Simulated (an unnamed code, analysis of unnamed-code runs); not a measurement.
## Formation energy and levels of the antisite Zn_Al in Al2ZnS4 (Fd-3m)

Wanted: the transition levels of a antisite in Al2ZnS4 (Fd-3m), from a cell of 56 host atoms with 1 Al taken out and 1 Zn put in.

Calculated with the unnamed code; place-levels on PBEsol runs: charge-transition levels and formation energies with image-charge correction and potential alignment at the atomic sites; PAW set soft_1.

### Step 1. Starting point

The cell holds 56 atoms: 15 Al, 9 Zn and 32 S. Its edges and angles: a = 9.974 Å, b = 9.974 Å, c = 9.974 Å, α = 90.0°, β = 90.0°, γ = 90.0°. It derives from Al2ZnS4 (space group Fd-3m). Nearest the centre at fractional (0.625, 0.625, 0.625): Zn12 at 0.00 Å, S26 at 2.41 Å, S51 at 2.41 Å, S56 at 2.41 Å, S44 at 2.41 Å, S40 at 2.41 Å, S48 at 2.41 Å, Al8 at 3.53 Å.

The host's dielectric constants go in as inputs: 6.54 for the electrons alone, 11.03 with the ions, from a response run on this crystal (DFPT, PBEsol) at that run's own cell.

The cell's shortest repeat is 10.0 Å.

### Step 2. What was run first

A transition level is the Fermi level at which two charge states cost the same, so each charge needs its own total energy, at its own relaxed structure.

Each atom starts 0.05 Å or so off its site in a random direction: a symmetric start keeps its symmetry, and would miss off-centre moves and Jahn–Teller distortions. Forces are taken at the zone centre alone. The cell holds 1 electron more than the neutral one, with a uniform background that keeps it neutral on the whole.

The sampling was tested on the host first: at the k-points planned (1x1x1 Gamma-centred) its energy lies 0.037 eV an atom from the dense-mesh value, so the final energies take a denser sampling.

One of the inputs; charge, spin and start change from state to state.

Contents of qm1.relax_smeared/input.yaml:

```yaml
crystal:
  lattice:
    - [9.97351626, 0.0, 0.0]
    - [0.0, 9.97351626, 0.0]
    - [0.0, 0.0, 9.97351626]
  atoms:
    - { symbol: Al, position: [0.375, 0.375, 0.625] }
    - { symbol: Al, position: [0.375, 0.875, 0.125] }
[... 1 atom line left out ...]
    - { symbol: Al, position: [0.875, 0.875, 0.625] }
[... 1 atom line left out ...]
    - { symbol: Al, position: [0.375, 0.625, 0.375] }
[... 1 atom line left out ...]
    - { symbol: Al, position: [0.875, 0.625, 0.875] }
[... 3 atom lines left out ...]
    - { symbol: Al, position: [0.625, 0.625, 0.625] }
[... 2 atom lines left out ...]
    - { symbol: Al, position: [0.625, 0.375, 0.375] }
    - { symbol: Al, position: [0.625, 0.875, 0.875] }
[... 1 atom line left out ...]
    - { symbol: Zn, position: [0.25, 0.75, 0.75] }
    - { symbol: Zn, position: [0.75, 0.25, 0.75] }
    - { symbol: Zn, position: [0.75, 0.75, 0.25] }
[... 1 atom line left out ...]
    - { symbol: Zn, position: [0.0, 0.5, 0.5] }
    - { symbol: Zn, position: [0.5, 0.0, 0.5] }
    - { symbol: Zn, position: [0.5, 0.5, 0.0] }
[... 1 atom line left out ...]
    - { symbol: S, position: [0.38407402, 0.61592598, 0.61592598] }
[... 6 atom lines left out ...]
    - { symbol: S, position: [0.38407402, 0.38407402, 0.38407402] }
[... 6 atom lines left out ...]
    - { symbol: S, position: [0.86592598, 0.63407402, 0.63407402] }
[... 3 atom lines left out ...]
    - { symbol: S, position: [0.63407402, 0.86592598, 0.63407402] }
[... 3 atom lines left out ...]
    - { symbol: S, position: [0.63407402, 0.63407402, 0.86592598] }
[... 2 atom lines left out ...]
    - { symbol: S, position: [0.61592598, 0.38407402, 0.61592598] }
[... 4 atom lines left out ...]
    - { symbol: S, position: [0.61592598, 0.61592598, 0.38407402] }
  supercell: [1, 1, 1]
  defects: [{ substitution: { at: 11, symbol: Zn } }]
total_charge: -1
basis:
  ecutwfc: 420
  xc_grid: 2
hamiltonian:
  xc: pbesol
  pseudopotentials: { kind: paw, paw: { folder: soft_1 }, xc_functional: pbe }
kpoints:
  mp_grid: { grid: [1, 1, 1] }
scf:
  occupations: { method: fermi_dirac, width: 0.01 }
  max_iter: 60
output:
  forces: true
  charged_corrections: { epsilon: 6.54, static_epsilon: 11.03 }
relax:
  f_tol: 0.01
  max_steps: 80
  random_displacement: { amplitude: 0.05, seed: 9932 }
checkpoint:
  write: "../qm1.relax_smeared.run"
  compress: false
  write_wavefunctions: true
  write_every: 100000
```

The run is started by

```console
$ dft run input.yaml --threads 4 --pin off --max-ram 7536MiB --backend cpu --events-out ev --progress --plain --runs-dir out
```

Defect states can disperse in a cell of this size, so the energy is taken again at a 2×2×2 shifted mesh, on the relaxed structure.

The run of this state that the levels use, under PBEsol:

Contents of qm1.point/input.yaml:

```yaml
crystal:
  checkpoint: "../qm1.relax_smeared.run"
  host: checkpoint
total_charge: -1
basis:
  ecutwfc: 420
  xc_grid: 2
hamiltonian:
  xc: pbesol
  pseudopotentials: { kind: paw, paw: { folder: soft_1 }, xc_functional: pbe }
kpoints:
  mp_grid: { grid: [2, 2, 2], shift: [0.5, 0.5, 0.5] }
scf:
  occupations: { method: fermi_dirac, width: 0.01 }
  max_iter: 60
output:
  forces: true
  eigenvalues: true
  charged_corrections:
    epsilon: 6.54
    static_epsilon: 11.03
    defect_position: [0.625, 0.625, 0.625]
  eigenstates: { localisation: true }
  populations: true
  band_densities: [{ bands: [v1, v1] }, { bands: [c1, c1] }]
  write_density: true
  write_potential: true
  volumetric_format: npy
checkpoint:
  read: "../qm1.relax_smeared.run"
  write: "../qm1.point.run"
  compress: false
  write_wavefunctions: false
  write_every: 100000
```

Relaxations under PBEsol at the zone centre alone; times on 4 threads of Arm Neoverse V2, shared host:

| charge | moment (μB) | occupations | outcome | steps | largest displacement against the far atoms (Å) | time |
| --- | --- | --- | --- | --- | --- | --- |
| −1 | 0 | fermi-dirac | converged | 4 | 0.07 | 18 s |
| 0 | 1 | fermi-dirac | converged | 4 | 0.06 | 45 s |

Single points under PBEsol at a 2×2×2 shifted mesh; times on 4 threads of Arm Neoverse V2, shared host:

| charge | moment (μB) | occupations | outcome | time |
| --- | --- | --- | --- | --- |
| −1 | 0 | fermi-dirac | converged | 73 s |
| 0 | 1 | fermi-dirac | converged | 2.3 min |

Distances (Å) from Zn12 to the nearest atoms after relaxation with PBEsol:

| charge | moment (μB) | 1. | 2. | 3. | 4. | 5. | 6. |
| --- | --- | --- | --- | --- | --- | --- | --- |
| −1 | 0 | S 2.47 | S 2.47 | S 2.47 | S 2.47 | S 2.47 | S 2.47 |
| 0 | 1 | S 2.46 | S 2.46 | S 2.46 | S 2.46 | S 2.46 | S 2.46 |

### Step 3. Levels against the band edges, PBEsol

A charged cell interacts with its images and the background, and its potential has another zero than the host's. place-levels removes the first by a point-charge model, screened by the static dielectric constant since the ions have relaxed around the charge, and the second by comparing potentials at atoms far from the defect.

The host is a run of the defect-free crystal in the same cutoffs, grids and k-points, so that basis and sampling errors cancel in part in the differences. Its band edges come from a run of the primitive cell that searches the zone for them. Chemical potentials are energies per atom of Al (fcc) and Zn (hcp), run with the same functional and cutoff.

Contents of levels.point.yaml:

```yaml
host:
  run: host.point.run
  levels_from: { run: edges.point.run }
states: [qm1.point.run, q0_M1.point.run]
geometry_from:
  qm1.point.run: qm1.relax_smeared.run
  q0_M1.point.run: q0_M1.relax_smeared.run
  host.point.run: host.relax.run
chemical_potentials:
  Al:
    energy: -524.554572
    dataset: <sha256 of the dataset>
  Zn:
    energy: -3280.905506
    dataset: "<sha256 of the dataset>"
epsilon: 6.54
static_epsilon: 11.03
vertical:
  - { from: qm1.point.run, to: qm1.point_neutral.run }
```

The run is started by

```console
$ dft place-levels levels.point.yaml -- --threads 4 --pin off --max-ram 7536MiB
```

Numbers of over 12 decimals in the logs are rounded to 6 here.

The program printed:

```text
[... repeated set-up lines and file paths are left out, and long positions are rounded to six places ...]
(0/-1) 0.329 eV above the valence edge, 2.044 eV under the conduction edge
formation energy of charge 0: +2.724 eV with the Fermi level at the valence edge
formation energy of charge -1: +3.053 eV with the Fermi level at the valence edge
vertical -1 to 0: no energy, since no alignment is typed
  the change from vertical[0].from (qm1.point.run) to vertical[0].to (qm1.point_neutral.run): by its potential at epsilon 6.54 it stands at 0.625 0.625 0.625, with an rms radius of about 3.9 Å (2.2 2.2 2.2 Å across the planes of the cell's vectors); [...]
  edges by pbesol of host.levels_from (edges.point.run), its mesh sampled to repeats of 35.26 Å (the valence edge +0.101 eV and the conduction edge -0.305 eV from those of the host's own run), gap 2.373 eV; the host is sampled to repeats of 28.21 Å
  the defect's cells are sampled to repeats of 28.21 Å, like sampling
  charge 0: +0.000 eV for its dipole among its images, +0.000 omitted
  states[1] (q0_M1.point.run): levels filled in part (TS 0.006 eV): its energy is of no whole electron's
  charge -1: -65763.6142 eV with its correction of +0.142 eV, at epsilon 11.03, aligned at sites: +0.0442 eV, mean over 29 atomic sites at or beyond 4.99 Å from the defect at [0.6250, 0.6250, 0.6250], with -0.000000 for the charge's moments and without [...]
  of states[0] (qm1.point.run): it parts from the run at its places by a charge that spreads by about 2.2 Å along one vector (1.7 Å or more is wide), by its potential at epsilon 6.54, taken for that of held ions (one typed too small widens it), where the cell [...]
  of vertical[0].from (qm1.point.run): it parts from the run at its places by a charge that spreads by about 2.2 Å along one vector (1.7 Å or more is wide), by its potential at epsilon 6.54, taken for that of held ions (one typed too small widens it), where [...]
  vertical[0].to (qm1.point_neutral.run): levels filled in part (TS 0.006 eV): its energy is of no whole electron's
```

Elapsed: 0.2 s, on 4 threads of Arm Neoverse V2, shared host.

Levels between the charges placed, in eV above the valence top:

|  | gap (eV) | (0/−1) |
| --- | --- | --- |
| PBEsol | 2.37 | 0.33 |

Corrections by state:

| charge | moment (μB) | image terms and alignment (eV) | band filling (eV) | ε used | over the lowest of its charge, as the program ranks them, band filling apart (eV) |
| --- | --- | --- | --- | --- | --- |
| 0 | 1.0 | 0.000 | - | - | 0.000 |
| −1 | 0.0 | 0.142 | - | 11.03 | 0.000 |

The charged structures listed were also run neutral, and place-levels reads from each pair, by the potential or the spins, how wide the charge is by which they differ; that can be the carrier of either run.

| charge | rms radius (Å) | spread where it is widest against the cell (Å) | wide from (Å) | reading |
| --- | --- | --- | --- | --- |
| −1 | 3.9 | 2.22 | 1.73 | wide |

The neutral runs of these pairs need not share the spin of the lowest neutral state, and very wide values only mean spread over the cell.

From the program's caveats on the states, each cut to its opening words:

- charge −1: it parts from the run at its places by a charge that spreads by about 2.2 Å along one vector (1.7 Å or more is wide), by its potential at epsilon 6.54, taken [...]

Chemical potentials of the elements' reference phases, run alike. Formation energies (elemental references), with the Fermi level at the valence top and at the conduction bottom (gap 2.37 eV):

| charge | at valence top (eV) | at conduction bottom (eV) | correction included (eV) |
| --- | --- | --- | --- |
| 0 | 2.72 | 2.72 | 0.00 |
| −1 | 3.05 | 0.68 | 0.14 |

| Fermi level (eV) | lowest formation energy (eV) |
| --- | --- |
| 0.00 | 2.72 |
| 0.22 | 2.72 |
| 0.43 | 2.62 |
| 0.65 | 2.41 |
| 0.86 | 2.19 |
| 1.08 | 1.98 |
| 1.30 | 1.76 |
| 1.51 | 1.54 |
| 1.73 | 1.33 |
| 1.94 | 1.11 |
| 2.16 | 0.90 |
| 2.37 | 0.68 |

### Step 4. The same at the relaxations' own k-points

The relaxations' own energies give the levels at their sampling, for comparison.

Contents of levels.relax_mesh.yaml:

```yaml
host:
  run: host.relax.run
  levels_from: { run: edges.relax.run }
states: [qm1.relax_smeared.run, q0_M1.relax_smeared.run]
chemical_potentials:
  Al:
    energy: -524.554572
    dataset: <sha256 of the dataset>
  Zn:
    energy: -3280.905506
    dataset: "<sha256 of the dataset>"
```

The run is started by

```console
$ dft place-levels levels.relax_mesh.yaml -- --threads 4 --pin off --max-ram 7536MiB
```

The program printed:

```text
(0/-1) 0.364 eV above the valence edge, 2.009 eV under the conduction edge
formation energy of charge 0: +2.695 eV with the Fermi level at the valence edge
formation energy of charge -1: +3.060 eV with the Fermi level at the valence edge
  edges by pbesol of host.levels_from (edges.relax.run), its mesh sampled to repeats of 35.26 Å (the valence edge -0.002 eV and the conduction edge -0.007 eV from those of the host's own run), gap 2.373 eV; the host is sampled to repeats of 9.97 Å
[... the lines on each state left out ...]
```

Wall time 0.09 s (4 threads).

Levels between neighbouring charges, in eV above the valence top:

|  | gap (eV) | (0/−1) |
| --- | --- | --- |
| the zone centre alone | 2.37 | 0.36 |
| a 2×2×2 shifted mesh | 2.37 | 0.33 |

Going from the zone centre alone to a 2×2×2 shifted mesh moves the levels that carry no band-filling term by up to 0.04 eV and formation energies against the elements by up to 0.03 eV.

### Step 5. What came out

| Item | Value |
| --- | --- |
| gap of the host | 2.37 eV (PBEsol) |
| level (0/minus 1) | 0.33 eV above the valence top |
| lowest of the charges placed, just above the valence top (0.02 eV) | 0 |
| lowest of the charges placed, just below the conduction bottom (0.02 eV) | −1 |
| lowest formation energy at mid-gap of the charges run, elemental references | 1.87 eV |

Of the charges placed (−1 and 0), the lowest changes at 0.33 eV (0/−1) above the valence top, in a gap of 2.37 eV. Charges above 0 and below −1 were not placed, so these runs say nothing of levels that involve them. States placed: 0 at 1 μB; −1 at 0 μB. Other spin states or structures, where not listed, weren't placed. Going from the zone centre alone to a 2×2×2 shifted mesh moves the levels that carry no band-filling term by up to 0.04 eV and formation energies against the elements by up to 0.03 eV. Limits: PBEsol makes the gap too small and tends to spread out bound carriers.

[Logs are printed without paths, hosts, clocks, repeated set-up lines and the standing remarks that a program may print on its own settings, such as how far it seeks lower states.]

[Hosts, paths, dates, database ids (printed as entryN), source tags and the programs' standing remarks are cut or masked in the printed files.]

[Where a table of states has a column of steps, it counts the stored structures, which are thinned; the runs took as many ionic steps or more.]

[A defect's name tells the site on which it was built; relaxed atoms can leave that site.]

[For some hosts the program warned that the k-mesh of the response run may be too coarse for force constants and the static dielectric constant; such warnings are not shown here.]
